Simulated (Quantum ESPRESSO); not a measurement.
# Strain and the band edges of NaCoO2, part 2 of 3

What does a small strain do to the gap and valleys of NaCoO2? The cell was relaxed beforehand at this level; its volume lies 12.7 % under that of the starting entry.

Quantum ESPRESSO 7.5; DFT PBEsol, scalar-relativistic, plane waves, PseudoDojo stringent norm-conserving pseudopotentials.

So far. Step 2 (Ground state): At this level the gap is 0.89 eV on the k-mesh of the self-consistent run, which can miss the band edges. Step 3 (Curvature at the band edges): The refined gap is 0.769 eV, 118 meV under the value on the ground-state mesh, which misses an extremum.

## Step 8: Ground state of the strained cell: along x, +1 %

A stretch along x gives the potentials and stresses for that axis.

The cell differs from the one that the last finished run ended in (a 2.831 → 2.889 Å, b 2.831 → 2.867 Å, c 5.270 → 5.324 Å, γ 120.0 → 120.2°).

relax.in reads:

```
&CONTROL
  calculation   = 'relax'
  prefix        = 'x'
  outdir        = './tmp'
  pseudo_dir    = './pseudo'
  tprnfor       = .true.
  tstress       = .true.
  forc_conv_thr = 1.5d-04
  etot_conv_thr = 1.0d-06
  nstep         = 40
/
&SYSTEM
  ibrav       = 0
  nat         = 4
  ntyp        = 3
  ecutwfc     = 104.0
  occupations = 'fixed'
  nbnd        = 21
/
&ELECTRONS
  conv_thr         = 1.0d-10
  mixing_beta      = 0.7
  electron_maxstep = 100
/
&IONS
/
ATOMIC_SPECIES
 Na     22.9898  Na.upf
 Co     58.9332  Co.upf
 O      15.9990  O.upf
CELL_PARAMETERS angstrom
     2.888670720    0.000000000    0.000000000
    -1.444335360    2.476893293    0.000000000
     0.000000000    0.000000000    5.323643106
ATOMIC_POSITIONS crystal
 Na     0.000000000   0.000000000   0.500000000
 Co     0.000000000   0.000000000   0.000000000
 O      0.333333333   0.666666667   0.184570054
 O      0.666666667   0.333333333   0.815429946
K_POINTS automatic
 9 9 4 0 0 0
```

Launch:

```sh
OMP_NUM_THREADS=1 mpirun -n 4 pw.x -nk 4 -in relax.in > relax.out
```

Log:

```text
[banner, memory and clock lines left out]
Program PWSCF v.7.5

     Message from routine setup:
     using ibrav=0 with symmetry is DISCOURAGED, use correct ibrav instead

     G-vector sticks info

     bravais-lattice index     =            0
     lattice parameter (alat)  =       5.4588  a.u.
     unit-cell volume          =     257.0460 (a.u.)^3
     number of atoms/cell      =            4
     number of atomic types    =            3
     number of electrons       =        38.00
[...]
bfgs converged in   6 scf cycles and   5 bfgs steps
     (criteria: energy <  1.0E-06 Ry, force <  1.5E-04 Ry/Bohr)

     End of BFGS Geometry Optimization

     Final energy             =    -464.9471937674 Ry

     File ./tmp/x.bfgs deleted, as requested
Begin final coordinates

ATOMIC_POSITIONS (crystal)
[...]
O                0.3339904493        0.6679808997        0.1837237411
O                0.6660095507        0.3320191003        0.8162762589
End final coordinates

     XML data file, charge density, pseudopotentials, collected wavefunctions
[key lines of the parts left out:]
!    total energy              =    -464.94719377 Ry
convergence has been achieved in   6 iterations
```

Elapsed: 3.2 min, on 4 MPI ranks of Arm Neoverse V1, shared host; peak memory 0.17 GiB.

The steps of the relaxation:

```
step  energy less that of the first step (eV)  largest force (eV/Å)
   1                                   0.0000                0.0912
   2                                  -0.0003                0.0591
   3                                  -0.0005                0.0253
   4                                  -0.0005                0.0083
   5                                  -0.0005                0.0061
   6                                  -0.0005                0.0032
```

Final coordinates:

```
CELL_PARAMETERS angstrom
2.88867 0.00000 0.00000
-1.44434 2.47689 0.00000
0.00000 0.00000 5.32364
ATOMIC_POSITIONS crystal
Na 0.00000 0.00000 0.50000
Co 0.00000 0.00000 0.00000
O 0.33399 0.66798 0.18372
O 0.66601 0.33202 0.81628
```

From the first step to the last the energy fell by 0.000 eV, and the largest move was 0.006 Å (O3 and 1 other atom alike).

## Step 9: Strained cell: along x, +1 %

bands.in reads:

```
&CONTROL
  verbosity = 'high'
  calculation   = 'bands'
  prefix        = 'x'
  outdir        = './tmp'
  pseudo_dir    = './pseudo'
/
&SYSTEM
  nbnd = 26
  ibrav       = 0
  nat         = 4
  ntyp        = 3
  ecutwfc     = 104.0
  occupations = 'fixed'
/
&ELECTRONS
  diago_full_acc = .true.
  diago_thr_init = 1.0d-9
  conv_thr         = 1.0d-10
  mixing_beta      = 0.7
  electron_maxstep = 100
/
ATOMIC_SPECIES
 Na     22.9898  Na.upf
 Co     58.9332  Co.upf
 O      15.9990  O.upf
CELL_PARAMETERS angstrom
     2.888670720    0.000000000    0.000000000
    -1.444335360    2.476893293    0.000000000
     0.000000000    0.000000000    5.323643106
ATOMIC_POSITIONS crystal
 Na     0.000000000   0.000000000   0.500000000
 Co     0.000000000   0.000000000   0.000000000
 O      0.333990449   0.667980900   0.183723741
 O      0.666009551   0.332019100   0.816276259
K_POINTS crystal
 6
  -0.266062565  0.266062565 -0.331927312 1
   0.000000000 -0.266062565 -0.331927312 1
  -0.266062565  0.000000000  0.331927312 1
  -0.185021868  0.185021868 -0.438477717 1
   0.000000000 -0.185021868 -0.438477717 1
  -0.185021868  0.000000000  0.438477717 1
```

Launch:

```sh
OMP_NUM_THREADS=1 mpirun -n 4 pw.x -nk 4 -in bands.in > bands.out
```

Log:

```text
[banner, memory and clock lines left out]
Program PWSCF v.7.5

     Atomic positions and unit cell read from directory:
     ./tmp/x.save/

     Message from routine setup:
     using ibrav=0 with symmetry is DISCOURAGED, use correct ibrav instead

     G-vector sticks info

     bravais-lattice index     =            0
     lattice parameter (alat)  =       5.4588  a.u.
     unit-cell volume          =     257.0460 (a.u.)^3
     number of atoms/cell      =            4
     number of atomic types    =            3
     number of electrons       =        38.00
[...]
k = 0.0000-0.3103-0.1801 (  4599 PWs)   bands (ev):

[...]
22.9134  24.9049

          k =-0.2661-0.1551 0.1801 (  4599 PWs)   bands (ev):

[...]
22.8084  24.8157

          k =-0.1850 0.1079-0.2379 (  4586 PWs)   bands (ev):

[...]
23.8700  26.0952

     [... levels at further points cut ...]
          k =-0.1850-0.1079 0.2379 (  4586 PWs)   bands (ev):

[...]
-8.6705  -7.4341   4.6508   4.9761   5.5846   6.8109   7.7854   7.8697
     9.9332  10.3150  10.8850  11.9053  12.6649  16.2581  18.9466  21.2340
    23.8700  26.0952

     XML data file, pseudopotentials, collected wavefunctions
```

It took 2.8 s on 4 MPI ranks; peak memory 0.17 GiB; 11 s of CPU time.

From the highest filled level of the list; bands 1 to 19 are filled. Levels at the listed points:

```
     k1       k2       k3  band 17 (eV)  band 18 (eV)  band 19 (eV)  band 20 (eV)  band 21 (eV)  band 22 (eV)
-0.2661   0.2661  -0.3319        -0.967       -0.4266       -0.0615        0.7392         1.717         5.803
      0  -0.2661  -0.3319       -0.9489       -0.4309       -0.0507        0.7639         1.704         5.823
-0.2661        0   0.3319        -0.967       -0.4266       -0.0615        0.7392         1.717         5.803
 -0.185    0.185  -0.4385        -0.954       -0.5722       -0.0022         1.018         1.778         5.371
      0   -0.185  -0.4385       -0.9331        -0.584             0         1.035         1.765         5.381
 -0.185        0   0.4385        -0.954       -0.5722       -0.0022         1.018         1.778         5.371
```

## Step 10: Ground state of the strained cell: along x, -1 %

The opposite sign, so that central differences cancel the even orders.

The cell differs from the one that the last finished run ended in (a 2.889 → 2.831 Å, b 2.867 → 2.853 Å, γ 120.2 → 119.8°).

relax.in: that of step 8 with these lines changed.

```diff
@@ -31,4 +31,4 @@
 CELL_PARAMETERS angstrom
-     2.888670720    0.000000000    0.000000000
-    -1.444335360    2.476893293    0.000000000
+     2.831469319    0.000000000    0.000000000
+    -1.415734660    2.476893293    0.000000000
      0.000000000    0.000000000    5.323643106
```

Launch:

```sh
OMP_NUM_THREADS=1 mpirun -n 4 pw.x -nk 4 -in relax.in > relax.out
```

Log:

```text
[banner, memory and clock lines left out]
Program PWSCF v.7.5

     Message from routine setup:
     using ibrav=0 with symmetry is DISCOURAGED, use correct ibrav instead

     G-vector sticks info

     bravais-lattice index     =            0
     lattice parameter (alat)  =       5.3507  a.u.
     unit-cell volume          =     251.9560 (a.u.)^3
     number of atoms/cell      =            4
     number of atomic types    =            3
     number of electrons       =        38.00
[...]
bfgs converged in   6 scf cycles and   5 bfgs steps
     (criteria: energy <  1.0E-06 Ry, force <  1.5E-04 Ry/Bohr)

     End of BFGS Geometry Optimization

     Final energy             =    -464.9471789204 Ry

     File ./tmp/x.bfgs deleted, as requested
Begin final coordinates

ATOMIC_POSITIONS (crystal)
[...]
O                0.3325738042        0.6651476093        0.1854343924
O                0.6674261958        0.3348523907        0.8145656076
End final coordinates

     XML data file, charge density, pseudopotentials, collected wavefunctions
[key lines of the parts left out:]
!    total energy              =    -464.94717892 Ry
convergence has been achieved in   6 iterations
```

Wall time 3.2 min (4 MPI ranks); peak memory 0.17 GiB.

The steps of the relaxation:

```
step  energy less that of the first step (eV)  largest force (eV/Å)
   1                                   0.0000                0.1001
   2                                  -0.0003                0.0632
   3                                  -0.0005                0.0253
   4                                  -0.0006                0.0095
   5                                  -0.0006                0.0069
   6                                  -0.0006                0.0031
```

The relaxed structure:

```
Na Co O
1.0
     2.83147    0.00000    0.00000
    -1.41573    2.47689    0.00000
     0.00000    0.00000    5.32364
Na Co O
1 1 2
Direct
  0.00000 0.00000 0.50000
  0.00000 0.00000 0.00000
  0.33257 0.66515 0.18543
  0.66743 0.33485 0.81457
```

First to last step the energy falls by 0.001 eV; the largest move, 0.006 Å, is that of O4 and 1 other atom alike.

## Step 11: Strained cell: along x, -1 %

bands.in: that of step 9 with these lines changed.

```diff
@@ -27,4 +27,4 @@
 CELL_PARAMETERS angstrom
-     2.888670720    0.000000000    0.000000000
-    -1.444335360    2.476893293    0.000000000
+     2.831469319    0.000000000    0.000000000
+    -1.415734660    2.476893293    0.000000000
      0.000000000    0.000000000    5.323643106
@@ -33,4 +33,4 @@
  Co     0.000000000   0.000000000   0.000000000
- O      0.333990449   0.667980900   0.183723741
- O      0.666009551   0.332019100   0.816276259
+ O      0.332573804   0.665147609   0.185434392
+ O      0.667426196   0.334852391   0.814565608
 K_POINTS crystal
```

Launch:

```sh
OMP_NUM_THREADS=1 mpirun -n 4 pw.x -nk 4 -in bands.in > bands.out
```

Log:

```text
[banner, memory and clock lines left out]
Program PWSCF v.7.5

     Atomic positions and unit cell read from directory:
     ./tmp/x.save/

     Message from routine setup:
     using ibrav=0 with symmetry is DISCOURAGED, use correct ibrav instead

     G-vector sticks info

     bravais-lattice index     =            0
     lattice parameter (alat)  =       5.3507  a.u.
     unit-cell volume          =     251.9560 (a.u.)^3
     number of atoms/cell      =            4
     number of atomic types    =            3
     number of electrons       =        38.00
[...]
k = 0.0000-0.3042-0.1765 (  4507 PWs)   bands (ev):

[...]
23.2714  25.2941

          k =-0.2661-0.1521 0.1765 (  4510 PWs)   bands (ev):

[...]
23.3780  25.3853

          k =-0.1850 0.1058-0.2332 (  4508 PWs)   bands (ev):

[...]
24.3888  26.6502

     [... levels at further points cut ...]
          k =-0.1850-0.1058 0.2332 (  4508 PWs)   bands (ev):

[...]
-8.4410  -7.2246   4.8854   5.1876   5.8450   7.0868   8.0345   8.1263
    10.2427  10.6333  11.2060  12.2594  13.0066  16.6951  19.4386  21.6906
    24.3888  26.6502

     XML data file, pseudopotentials, collected wavefunctions
```

It took 2.6 s on 4 MPI ranks; peak memory 0.17 GiB.

From the highest filled level of the list; bands 1 to 19 are filled. Levels at the listed points:

```
     k1       k2       k3  band 17 (eV)  band 18 (eV)  band 19 (eV)  band 20 (eV)  band 21 (eV)  band 22 (eV)
-0.2661   0.2661  -0.3319       -0.9946       -0.4129       -0.0361        0.7967         1.741         5.937
      0  -0.2661  -0.3319        -1.016       -0.4049       -0.0472        0.7724         1.751         5.918
-0.2661        0   0.3319       -0.9946       -0.4129       -0.0361        0.7967         1.741         5.937
 -0.185    0.185  -0.4385       -0.9633       -0.5727             0         1.053         1.801         5.489
      0   -0.185  -0.4385        -0.987       -0.5573       -0.0019         1.037          1.81          5.48
 -0.185        0   0.4385       -0.9633       -0.5727             0         1.053         1.801         5.489
```

## Step 12: Ground state of the strained cell: along z, +1 %

A stretch along z gives the potentials and stresses for that axis.

The cell differs from the one that the last finished run ended in (a 2.831 → 2.860 Å, b 2.853 → 2.860 Å, c 5.324 → 5.377 Å, γ 119.8 → 120.0°).

relax.in: that of step 10 with these lines changed.

```diff
@@ -31,5 +31,5 @@
 CELL_PARAMETERS angstrom
-     2.831469319    0.000000000    0.000000000
-    -1.415734660    2.476893293    0.000000000
-     0.000000000    0.000000000    5.323643106
+     2.860070020    0.000000000    0.000000000
+    -1.430035010    2.476893293    0.000000000
+     0.000000000    0.000000000    5.376879537
 ATOMIC_POSITIONS crystal
```

Launch:

```sh
OMP_NUM_THREADS=1 mpirun -n 4 pw.x -nk 4 -in relax.in > relax.out
```

Log:

```text
[banner, memory and clock lines left out]
Program PWSCF v.7.5

     Message from routine setup:
     using ibrav=0 with symmetry is DISCOURAGED, use correct ibrav instead

     G-vector sticks info

     bravais-lattice index     =            0
     lattice parameter (alat)  =       5.4047  a.u.
     unit-cell volume          =     257.0460 (a.u.)^3
     number of atoms/cell      =            4
     number of atomic types    =            3
     number of electrons       =        38.00
[...]
bfgs converged in   5 scf cycles and   4 bfgs steps
     (criteria: energy <  1.0E-06 Ry, force <  1.5E-04 Ry/Bohr)

     End of BFGS Geometry Optimization

     Final energy             =    -464.9472193867 Ry

     File ./tmp/x.bfgs deleted, as requested
Begin final coordinates

ATOMIC_POSITIONS (crystal)
[...]
O                0.3333333330        0.6666666670        0.1835506924
O                0.6666666670        0.3333333330        0.8164493076
End final coordinates

     XML data file, charge density, pseudopotentials, collected wavefunctions
[key lines of the parts left out:]
!    total energy              =    -464.94721939 Ry
convergence has been achieved in   4 iterations
```

Elapsed: 76 s, on 4 MPI ranks; peak memory 0.17 GiB.

## Step 13: Strained cell: along z, +1 %

bands.in: that of step 11 with these lines changed.

```diff
@@ -27,5 +27,5 @@
 CELL_PARAMETERS angstrom
-     2.831469319    0.000000000    0.000000000
-    -1.415734660    2.476893293    0.000000000
-     0.000000000    0.000000000    5.323643106
+     2.860070020    0.000000000    0.000000000
+    -1.430035010    2.476893293    0.000000000
+     0.000000000    0.000000000    5.376879537
 ATOMIC_POSITIONS crystal
@@ -33,4 +33,4 @@
  Co     0.000000000   0.000000000   0.000000000
- O      0.332573804   0.665147609   0.185434392
- O      0.667426196   0.334852391   0.814565608
+ O      0.333333333   0.666666667   0.183550692
+ O      0.666666667   0.333333333   0.816449308
 K_POINTS crystal
```

Launch:

```sh
OMP_NUM_THREADS=1 mpirun -n 4 pw.x -nk 4 -in bands.in > bands.out
```

Log:

```text
[banner, memory and clock lines left out]
Program PWSCF v.7.5

     Atomic positions and unit cell read from directory:
     ./tmp/x.save/

     Message from routine setup:
     using ibrav=0 with symmetry is DISCOURAGED, use correct ibrav instead

     G-vector sticks info

     bravais-lattice index     =            0
     lattice parameter (alat)  =       5.4047  a.u.
     unit-cell volume          =     257.0460 (a.u.)^3
     number of atoms/cell      =            4
     number of atomic types    =            3
     number of electrons       =        38.00
[...]
k = 0.0000-0.3072-0.1766 (  4602 PWs)   bands (ev):

[...]
22.8729  24.9451

          k =-0.2661-0.1536 0.1766 (  4602 PWs)   bands (ev):

[...]
22.8729  24.9451

          k =-0.1850 0.1068-0.2332 (  4595 PWs)   bands (ev):

[...]
23.9342  26.2062

     [... levels at further points cut ...]
          k =-0.1850-0.1068 0.2332 (  4595 PWs)   bands (ev):

[...]
-8.6605  -7.4397   4.6764   4.9627   5.6316   6.8421   7.8129   7.8727
     9.9733  10.3639  10.9244  11.9424  12.7054  16.1579  18.9879  21.3003
    23.9342  26.2062

     XML data file, pseudopotentials, collected wavefunctions
```

It took 2.5 s on 4 MPI ranks; peak memory 0.17 GiB.

From the highest filled level of the list; bands 1 to 19 are filled. Levels at the listed points:

```
     k1       k2       k3  band 17 (eV)  band 18 (eV)  band 19 (eV)  band 20 (eV)  band 21 (eV)  band 22 (eV)
-0.2661   0.2661  -0.3319       -0.9768       -0.4077       -0.0441        0.7524         1.722         5.684
      0  -0.2661  -0.3319       -0.9768       -0.4077       -0.0441        0.7524         1.722         5.684
-0.2661        0   0.3319       -0.9768       -0.4077       -0.0441        0.7524         1.722         5.684
 -0.185    0.185  -0.4385        -0.951       -0.5605             0         1.018         1.781         5.234
      0   -0.185  -0.4385        -0.951       -0.5605             0         1.018         1.781         5.234
 -0.185        0   0.4385        -0.951       -0.5605             0         1.018         1.781         5.234
```

## Step 14: Ground state of the strained cell: along z, -1 %

The opposite sign, so that central differences cancel the even orders.

The cell differs from the one that the last finished run ended in (c 5.377 → 5.270 Å).

relax.in: that of step 12 with these lines changed.

```diff
@@ -33,3 +33,3 @@
     -1.430035010    2.476893293    0.000000000
-     0.000000000    0.000000000    5.376879537
+     0.000000000    0.000000000    5.270406675
 ATOMIC_POSITIONS crystal
```

Launch:

```sh
OMP_NUM_THREADS=1 mpirun -n 4 pw.x -nk 4 -in relax.in > relax.out
```

Log:

```text
[banner, memory and clock lines left out]
Program PWSCF v.7.5

     Message from routine setup:
     using ibrav=0 with symmetry is DISCOURAGED, use correct ibrav instead

     G-vector sticks info

     bravais-lattice index     =            0
     lattice parameter (alat)  =       5.4047  a.u.
     unit-cell volume          =     251.9560 (a.u.)^3
     number of atoms/cell      =            4
     number of atomic types    =            3
     number of electrons       =        38.00
[...]
bfgs converged in   4 scf cycles and   3 bfgs steps
     (criteria: energy <  1.0E-06 Ry, force <  1.5E-04 Ry/Bohr)

     End of BFGS Geometry Optimization

     Final energy             =    -464.9472059283 Ry

     File ./tmp/x.bfgs deleted, as requested
Begin final coordinates

ATOMIC_POSITIONS (crystal)
[...]
O                0.3333333330        0.6666666670        0.1855702005
O                0.6666666670        0.3333333330        0.8144297995
End final coordinates

     XML data file, charge density, pseudopotentials, collected wavefunctions
[key lines of the parts left out:]
!    total energy              =    -464.94720593 Ry
convergence has been achieved in   7 iterations
```

Elapsed: 65 s, on 4 MPI ranks; peak memory 0.17 GiB.

(Continued in part 3 of 3.)

[Launcher and loader lines and one remark on files are left out of these logs.]

[Logs are printed without paths, hosts, clocks, repeated set-up lines and the standing remarks that a program may print on its own settings, such as how far it seeks lower states.]

[Hosts, paths, dates, database ids (printed as entryN), source tags and the programs' standing remarks are cut or masked in the printed files.]
